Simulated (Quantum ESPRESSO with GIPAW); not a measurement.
# NH4Br: NMR parameters from first principles

Wanted: NMR shieldings for each site of NH4Br.

Main program and level: Quantum ESPRESSO with GIPAW 8.0dev (patched build); DFT, PBEsol, plane-wave PAW (pslibrary 1.0.0 recipes), scalar-relativistic, GIPAW; a patched development version of the program.

**1. The structure**

Symmetry: P4/nmm, No. 129, tetragonal system. Conventional cell: a = 5.826 Å, b = 5.826 Å, c = 4.136 Å, α = 90.00°, β = 90.00°, γ = 90.00°. Nearest to Br lie 4 H at 2.34 Å. Nearest to N lie 4 H at 1.05 Å. Nearest to H lie 1 N at 1.05 Å. Farther neighbours and most contacts between anions are not listed.

The cell is an entry of the Crystallography Open Database; it need not be the form that is stable at ambient conditions.

This structure had its atoms relaxed beforehand (DFT, PBEsol, plane-wave PAW (pslibrary 1.0.0 recipes), Quantum ESPRESSO with GIPAW), starting from the database entry, since shieldings follow bond lengths closely.

**2. Ground state**

GIPAW is a response on top of the ground state, so the wavefunctions come first. Their errors pass straight into the induced current, hence the tight threshold. No empty states are asked for: the response is solved without them. The mesh has a spacing of 0.38 Å⁻¹ at most. The PAW files were made with ld1.x from the pslibrary 1.0.0 recipes, with GIPAW reconstruction switched on.

scf.in

```
&control
  calculation = 'scf'
  prefix = 'x'
  outdir = './tmp/'
  pseudo_dir = './'
/
&system
  ibrav = 0
  nat = 12
  ntyp = 3
  ecutwfc = 65
  ecutrho = 390
  nbnd = 26
/
&electrons
  conv_thr = 1.0d-10
  mixing_beta = 0.7
  electron_maxstep = 100
/
ATOMIC_SPECIES
  Br 79.904 Br.pbesol-dn-kjpaw_psl.1.0.0-gipaw.UPF
  N 14.007 N.pbesol-n-kjpaw_psl.1.0.0-gipaw.UPF
  H 1.008 H.pbesol-kjpaw_psl.1.0.0-gipaw.UPF
CELL_PARAMETERS angstrom
  5.82600000 0.00000000 0.00000000
  0.00000000 5.82600000 0.00000000
  0.00000000 0.00000000 4.13600000
ATOMIC_POSITIONS crystal
  Br 0.50000000 0.00000000 0.58390335
  Br 0.00000000 0.50000000 0.41609665
  N 0.50000000 0.50000000 0.00000000
  N 0.00000000 0.00000000 0.00000000
  H 0.14823023 0.00000000 0.85550288
  H 0.50000000 0.64823023 0.85550288
  H 0.85176977 -0.00000000 0.85550288
  H 0.50000000 0.35176977 0.85550288
  H 0.64823023 0.50000000 0.14449712
  H -0.00000000 0.85176977 0.14449712
  H 0.35176977 0.50000000 0.14449712
  H 0.00000000 0.14823023 0.14449712
K_POINTS automatic
  3 3 4 0 0 0
```

Command:

```bash
> mpirun -np 4 pw.x -nk 4 -in scf.in > scf.out
```

What it wrote:

```text
[...]
as large as its charge; the limit is 4.5
     Functions over the limit replaced by smooth ones with the moment of the charge, as mend_augmentation asks: 1
[...]
as large as its charge; the limit is 4.5
     Functions over the limit replaced by smooth ones with the moment of the charge, as mend_augmentation asks: 2
     This moves results (see INPUT_PW). Waves and levels in the save fit builds from 8.0dev_s219 on
     using ibrav=0 with symmetry is DISCOURAGED, use correct ibrav instead

     bravais-lattice index     =            0
     lattice parameter (alat)  =      11.0095  a.u.
     unit-cell volume          =     947.3666 (a.u.)^3
     number of atoms/cell      =           12
     number of atomic types    =            3
     number of electrons       =        52.00
     number of Kohn-Sham states=           26
     kinetic-energy cutoff     =      65.0000  Ry
     charge density cutoff     =     390.0000  Ry
     scf convergence threshold =      1.0E-10
     mixing beta               =       0.7000
     number of iterations used =            8  plain     mixing
     Exchange-correlation= SLA-PW-PSX-PSC
                           (   1   4  10   8   0   0   0)
[...]
Br               17.00    79.90400     Br( 1.00)
     N                 5.00    14.00700     N ( 1.00)
     H                 1.00     1.00800     H ( 1.00)

     16 Sym. Ops., with inversion, found ( 8 have fractional translation)
[...]
number of k points=     9
[...]
Dense  grid:   123241 G-vectors     FFT dimensions: (  72,  72,  50)

     Smooth grid:    67045 G-vectors     FFT dimensions: (  60,  60,  45)

     Check: negative core charge=   -0.000002

     Initial potential from superposition of free atoms

     starting charge      51.9999, renormalised to      52.0000
     Starting wfcs are   34 randomized atomic wfcs

     Self-consistent Calculation

     iteration #  1     ecut=    65.00 Ry     beta= 0.70
     Davidson diagonalization with overlap
     ethr =  1.00E-02,  avg # of iterations =  2.0

     total energy              =    -960.00131798 Ry
     estimated scf accuracy    <       0.82710510 Ry

     iteration #  2     ecut=    65.00 Ry     beta= 0.70
     Davidson diagonalization with overlap
     ethr =  1.59E-03,  avg # of iterations =  3.0

     total energy              =    -960.21824808 Ry
     estimated scf accuracy    <       0.41829054 Ry

     iteration #  3     ecut=    65.00 Ry     beta= 0.70
     Davidson diagonalization with overlap
     ethr =  8.04E-04,  avg # of iterations =  2.0

     total energy              =    -960.29848667 Ry
     estimated scf accuracy    <       0.00953169 Ry

[...]
total energy              =    -960.30077571 Ry
[...]
iteration # 10     ecut=    65.00 Ry     beta= 0.70
     Davidson diagonalization with overlap
     ethr =  8.98E-11,  avg # of iterations =  2.0

     total energy              =    -960.30077572 Ry
     estimated scf accuracy    <          2.5E-10 Ry

     iteration # 11     ecut=    65.00 Ry     beta= 0.70
     Davidson diagonalization with overlap
     ethr =  4.84E-13,  avg # of iterations =  4.0

     End of self-consistent calculation
     [one-electron energies left out]

!    total energy              =    -960.30077572 Ry
     total all-electron energy =    -10646.964836 Ry
     estimated scf accuracy    <          2.3E-11 Ry

     The total energy is the sum of the following terms:
     one-electron contribution =    -607.57301169 Ry
     hartree contribution      =     296.12333279 Ry
     xc contribution           =     -77.24156502 Ry
     ewald contribution        =    -275.15920799 Ry
     one-center paw contrib.   =    -296.45032381 Ry

     convergence has been achieved in  11 iterations
[...]
JOB DONE.
```

Run time: 30 s. Hardware: 4 MPI ranks of Arm Neoverse V1, shared host; peak memory 0.95 GiB.

It converged in 11 cycles to an estimated accuracy of 2e-11 Ry, on 9 irreducible k-points.

**3. Shieldings**

A uniform field breaks periodicity, so gipaw.x applies it as a wave of small q and takes the limit. It solves for the first-order states, builds the induced current and gets the field at each nucleus by Biot–Savart; the PAW spheres add what the smooth waves miss near the nuclei. pawproj makes the reconstruction use the PAW data sets' own projectors.

nmr.in

```
&inputgipaw
  job = 'nmr'
  prefix = 'x'
  tmp_dir = './tmp/'
  restart_mode = 'from_scratch'
  verbosity = 'low'
  q_gipaw = 0.01
  spline_ps = .true.
  conv_threshold = 1.0d-11
  use_nmr_macroscopic_shape = .false.
  pawproj(1) = .true.
  pawproj(2) = .true.
  pawproj(3) = .true.
/
```

Command:

```bash
> mpirun -np 4 gipaw.x -in nmr.in > nmr.out
```

What it wrote:

```text
[banner, memory and clock lines left out]
[a note of our patched build left out]

     Parallelizing q-star over 1 images

     IMPORTANT: XC functional enforced from input :
     Exchange-correlation= PBESOL
                           (   1   4  10   8   0   0   0)
     Any further DFT definition will be discarded
     Please, verify this is what you really want

     In Br.pbesol-dn-kjpaw_psl.1.0.0-gipaw.UPF the largest augmentation function (projectors 1 and 2, L = 0) is 11.3 times
     as large as its charge; the limit is 4.5
     Functions over the limit replaced by smooth ones with the moment of the charge, as in the saved run: 1

     In N.pbesol-n-kjpaw_psl.1.0.0-gipaw.UPF the largest augmentation function (projectors 1 and 4, L = 1) is 9.4 times
     as large as its charge; the limit is 4.5
     Functions over the limit replaced by smooth ones with the moment of the charge, as in the saved run: 2

     Check: negative core charge=   -0.000002
[...]
projs nearly linearly dependent: l=0  n1,n2= 1, 2  s=  0.99970544
[...]
alpha_pv=    116.9234 eV

     spline_ps is .false., expect some extrapolation errors

     q-space interpolation up to    78.00 Rydberg

     GIPAW job: nmr
     NMR macroscopic correction: no
[...]
Computing the magnetic susceptibility     isolve=0    ethr=  0.1000E-10
     Starting from scratch
     k-point #    1 of     9      pool #  1    cpu time:       1.5
[...]
End of magnetic susceptibility calculation

     f-sum rule (1st term):
           -36.3353          0.0000          0.0000
             0.0000        -36.3353          0.0000
             0.0000          0.0000        -36.3675

     f-sum rule (2nd term):
            -0.3031          0.0000          0.0000
             0.0000         -0.3031          0.0000
             0.0000          0.0000         -0.3070

     f-sum rule (should be   -36.6264):
           -36.6383          0.0000          0.0000
             0.0000        -36.6383          0.0000
             0.0000          0.0000        -36.6745

[... susceptibilities left out ...]
     Contributions to the NMR chemical shifts: -------------------------------

     Macroscopic shape contribution in ppm:                    0.00
             0.0000          0.0000          0.0000
             0.0000          0.0000          0.0000
             0.0000          0.0000          0.0000

     Core contribution in ppm:

     Atom  1  Br  pos: (  0.500000  0.000000  0.414525)  core sigma:        2720.15
     Atom  2  Br  pos: (  0.000000  0.500000  0.295396)  core sigma:        2720.15
     Atom  3  N   pos: (  0.500000  0.500000  0.000000)  core sigma:         235.22
     Atom  4  N   pos: (  0.000000  0.000000  0.000000)  core sigma:         235.22
     Atom  5  H   pos: (  0.148230  0.000000  0.607339)  core sigma:           0.00
     Atom  6  H   pos: (  0.500000  0.648230  0.607339)  core sigma:           0.00
     Atom  7  H   pos: (  0.851770  0.000000  0.607339)  core sigma:           0.00
     Atom  8  H   pos: (  0.500000  0.351770  0.607339)  core sigma:           0.00
     Atom  9  H   pos: (  0.648230  0.500000  0.102582)  core sigma:           0.00
     Atom 10  H   pos: (  0.000000  0.851770  0.102582)  core sigma:           0.00
     Atom 11  H   pos: (  0.351770  0.500000  0.102582)  core sigma:           0.00
     Atom 12  H   pos: (  0.000000  0.148230  0.102582)  core sigma:           0.00

     Bare contribution in ppm:

     Atom  1  Br  pos: (  0.500000  0.000000  0.414525)  bare sigma:          98.12
[...]
Atom  2  Br  pos: (  0.000000  0.500000  0.295396)  bare sigma:          98.12
[...]
Atom  3  N   pos: (  0.500000  0.500000  0.000000)  bare sigma:          28.40
[...]
Atom  4  N   pos: (  0.000000  0.000000  0.000000)  bare sigma:          28.40
[...]
Atom  5  H   pos: (  0.148230  0.000000  0.607339)  bare sigma:          12.84
[...]
Atom  6  H   pos: (  0.500000  0.648230  0.607339)  bare sigma:          12.84
[...]
Atom  7  H   pos: (  0.851770  0.000000  0.607339)  bare sigma:          12.84
[...]
Atom  8  H   pos: (  0.500000  0.351770  0.607339)  bare sigma:          12.84
[...]
Atom  9  H   pos: (  0.648230  0.500000  0.102582)  bare sigma:          12.84
[...]
Atom 10  H   pos: (  0.000000  0.851770  0.102582)  bare sigma:          12.84
[...]
Atom 11  H   pos: (  0.351770  0.500000  0.102582)  bare sigma:          12.84
[...]
Atom 12  H   pos: (  0.000000  0.148230  0.102582)  bare sigma:          12.84
[...]
Diamagnetic contribution in ppm:

     Atom  1  Br  pos: (  0.500000  0.000000  0.414525)  dia sigma:         340.72
[...]
Atom  2  Br  pos: (  0.000000  0.500000  0.295396)  dia sigma:         340.72
[...]
Atom  3  N   pos: (  0.500000  0.500000  0.000000)  dia sigma:           7.41
[...]
Atom  4  N   pos: (  0.000000  0.000000  0.000000)  dia sigma:           7.41
[...]
Atom 11  H   pos: (  0.351770  0.500000  0.102582)  dia sigma:           0.97
[...]
Atom 12  H   pos: (  0.000000  0.148230  0.102582)  dia sigma:           0.97
[...]
Paramagnetic contribution in ppm:

     Atom  1  Br  pos: (  0.500000  0.000000  0.414525)  para sigma:        -198.72
[...]
Atom  2  Br  pos: (  0.000000  0.500000  0.295396)  para sigma:        -198.72
[...]
Atom  3  N   pos: (  0.500000  0.500000  0.000000)  para sigma:         -50.48
[...]
Atom  4  N   pos: (  0.000000  0.000000  0.000000)  para sigma:         -50.48
[...]
Atom  5  H   pos: (  0.148230  0.000000  0.607339)  para sigma:           0.00
[...]
Atom  6  H   pos: (  0.500000  0.648230  0.607339)  para sigma:           0.00
[...]
Atom  7  H   pos: (  0.851770  0.000000  0.607339)  para sigma:           0.00
[...]
Atom  8  H   pos: (  0.500000  0.351770  0.607339)  para sigma:           0.00
[...]
Atom  9  H   pos: (  0.648230  0.500000  0.102582)  para sigma:           0.00
[...]
Atom 10  H   pos: (  0.000000  0.851770  0.102582)  para sigma:           0.00
[...]
Atom 11  H   pos: (  0.351770  0.500000  0.102582)  para sigma:           0.00
[...]
Atom 12  H   pos: (  0.000000  0.148230  0.102582)  para sigma:           0.00
[...]
Paramagnetic US occ-occ contribution in ppm:

     Atom  1  Br  pos: (  0.500000  0.000000  0.414525)  para_oo sigma:          -1.95
[...]
Atom  2  Br  pos: (  0.000000  0.500000  0.295396)  para_oo sigma:          -1.95
[...]
Atom  3  N   pos: (  0.500000  0.500000  0.000000)  para_oo sigma:          -0.15
[...]
Atom  4  N   pos: (  0.000000  0.000000  0.000000)  para_oo sigma:          -0.15
[...]
Atom  5  H   pos: (  0.148230  0.000000  0.607339)  para_oo sigma:           0.00
[...]
Atom  6  H   pos: (  0.500000  0.648230  0.607339)  para_oo sigma:           0.00
[...]
Atom  7  H   pos: (  0.851770  0.000000  0.607339)  para_oo sigma:           0.00
[...]
Atom  8  H   pos: (  0.500000  0.351770  0.607339)  para_oo sigma:           0.00
[...]
Atom  9  H   pos: (  0.648230  0.500000  0.102582)  para_oo sigma:           0.00
[...]
Atom 10  H   pos: (  0.000000  0.851770  0.102582)  para_oo sigma:           0.00
[...]
Atom 11  H   pos: (  0.351770  0.500000  0.102582)  para_oo sigma:           0.00
[...]
Atom 12  H   pos: (  0.000000  0.148230  0.102582)  para_oo sigma:           0.00
[...]
Paramagnetic US L_R Q_R contribution in ppm:

     Atom  1  Br  pos: (  0.500000  0.000000  0.414525)  para_lq sigma:        -541.49
[...]
Atom  2  Br  pos: (  0.000000  0.500000  0.295396)  para_lq sigma:        -541.49
[...]
Atom  3  N   pos: (  0.500000  0.500000  0.000000)  para_lq sigma:         -47.09
[...]
Atom  4  N   pos: (  0.000000  0.000000  0.000000)  para_lq sigma:         -47.09
[...]
Atom  5  H   pos: (  0.148230  0.000000  0.607339)  para_lq sigma:           0.00
[...]
Atom  6  H   pos: (  0.500000  0.648230  0.607339)  para_lq sigma:           0.00
[...]
Atom  7  H   pos: (  0.851770  0.000000  0.607339)  para_lq sigma:           0.00
[...]
Atom  8  H   pos: (  0.500000  0.351770  0.607339)  para_lq sigma:           0.00
[...]
Atom  9  H   pos: (  0.648230  0.500000  0.102582)  para_lq sigma:           0.00
[...]
Atom 10  H   pos: (  0.000000  0.851770  0.102582)  para_lq sigma:           0.00
[...]
Atom 11  H   pos: (  0.351770  0.500000  0.102582)  para_lq sigma:           0.00
[...]
Atom 12  H   pos: (  0.000000  0.148230  0.102582)  para_lq sigma:           0.00
[...]
Total NMR chemical shifts in ppm: ---------------------------------------
     (adopting the Simpson convention for anisotropy and asymmetry)-----------

     Atom  1  Br  pos: (  0.500000  0.000000  0.414525)  Total sigma:        2416.82
          2432.0610          0.0000          0.0000
             0.0000       2432.0610         -0.0000
             0.0000         -0.0000       2386.3327

     Br      1    anisotropy:    -45.73    eta:    0.0000
[...]
Atom  2  Br  pos: (  0.000000  0.500000  0.295396)  Total sigma:        2416.82
[... its tensor is left out ...]
     Atom  3  N   pos: (  0.500000  0.500000  0.000000)  Total sigma:         173.32
           174.6215          0.0000          0.0000
             0.0000        174.6215         -0.0000
             0.0000         -0.0000        170.7159

     N       3    anisotropy:     -3.91    eta:    0.0000
[...]
Atom  4  N   pos: (  0.000000  0.000000  0.000000)  Total sigma:         173.32
[... its tensor is left out ...]
     Atom  5  H   pos: (  0.148230  0.000000  0.607339)  Total sigma:          13.81
            23.5022          0.0000        -11.1394
            -0.0000          5.5845         -0.0000
           -11.3332          0.0000         12.3536

     H       5    anisotropy:     24.99    eta:    0.0120
[...]
Atom  6  H   pos: (  0.500000  0.648230  0.607339)  Total sigma:          13.81
[... its tensor is left out ...]
     Atom  7  H   pos: (  0.851770  0.000000  0.607339)  Total sigma:          13.81
[... its tensor is left out ...]
     Atom  8  H   pos: (  0.500000  0.351770  0.607339)  Total sigma:          13.81
[... its tensor is left out ...]
     Atom  9  H   pos: (  0.648230  0.500000  0.102582)  Total sigma:          13.81
[... its tensor is left out ...]
     Atom 10  H   pos: (  0.000000  0.851770  0.102582)  Total sigma:          13.81
[... its tensor is left out ...]
     Atom 11  H   pos: (  0.351770  0.500000  0.102582)  Total sigma:          13.81
[... its tensor is left out ...]
     Atom 12  H   pos: (  0.000000  0.148230  0.102582)  Total sigma:          13.81
[... its tensor is left out ...]
```

It took 4.4 min on 4 MPI ranks; peak memory 0.58 GiB.

[end of part 1 of 2]

[Banner, clock, file and message-heading lines were taken out of the pw.x and gipaw.x logs.]

[Logs are printed without paths, hosts, clocks, repeated set-up lines and the standing remarks that a program may print on its own settings, such as how far it seeks lower states.]

[Hosts, paths, dates, database ids (printed as entryN), source tags and the programs' standing remarks are cut or masked in the printed files.]

[Where no reference line passes its bar on scatter, no shift is given, so a measured shift of this compound may stand uncompared.]
